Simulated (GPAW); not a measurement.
Two runs on PbI2 (P-3m1).

Symmetry: P-3m1, No. 164, trigonal system. Conventional cell: a = 4.555 Å, b = 4.555 Å, c = 6.977 Å, α = 90.00°, β = 90.00°, γ = 120.00°. Pb has 6 I at 3.21 Å nearest. I has 3 Pb at 3.21 Å nearest. Farther neighbours and most contacts between anions are not listed.

```
Pb I
1.0
     4.55500    0.00000    0.00000
    -2.27750    3.94475    0.00000
     0.00000    0.00000    6.97700
Pb I
1 2
Cartesian
  0.0000 0.0000 0.0000
  0.0000 2.6298 1.8489
  2.2775 1.3149 5.1281
```

The cell and positions come from the Crystallography Open Database and are kept as given unless a step says otherwise. Spin-orbit coupling is left out unless a run names it.

The first (GPAW, G0W0 on PBE, PAW, 3×3×4 mesh, 374 bands, screening to 120 eV, Godby-Needs plasmon pole) moved the gap on the mesh from 2.20 eV to 3.09 eV.

Question: What gap does the second give (GPAW, one-shot HSE06 on PBE, PAW, 3×3×4 mesh, static)?

2.84 eV, that is −0.25 eV from the first. A hybrid holds a fixed share of exchange, and no screening is computed.

The 3×3×4 mesh is coarse for this cell, which bears on the long-range parts of exchange and screening.

Wall times in the study that this comes from, which may hold more runs than are used here (GPAW, PbI2, 3 atoms, cutoff 450 eV), all on 4 MPI ranks of Arm Neoverse V1, shared host:

| run | level | k-mesh | bands | screening cutoff | frequencies | wall time |
| --- | --- | --- | --- | --- | --- | --- |
| SCF | PBE | 6×6×4 | – | – | – | 9.1 s |
| states at fixed density | PBE | 3×3×4 | 815 | – | – | 70 s |
| G0W0 | PBE | 3×3×4 | 374 | 120 eV | plasmon pole | 3.7 min |
| hybrid levels | HSE06 on PBE | 3×3×4 | – | – | – | 3.6 s |

Each time is that of one step. Some steps read the files of earlier runs, which need not all be listed here.

[Paths, hosts, dates, memory and timing lines, banners, echoed tables and standing remarks are left out of the program output.]

[Logs are printed without paths, hosts, clocks, repeated set-up lines and the standing remarks that a program may print on its own settings, such as how far it seeks lower states.]

[Runs of the session that timed out or met a known fault of the program may be left out.]

[Hosts, paths, dates, database ids (printed as entryN), source tags and the programs' standing remarks are cut or masked in the printed files.]
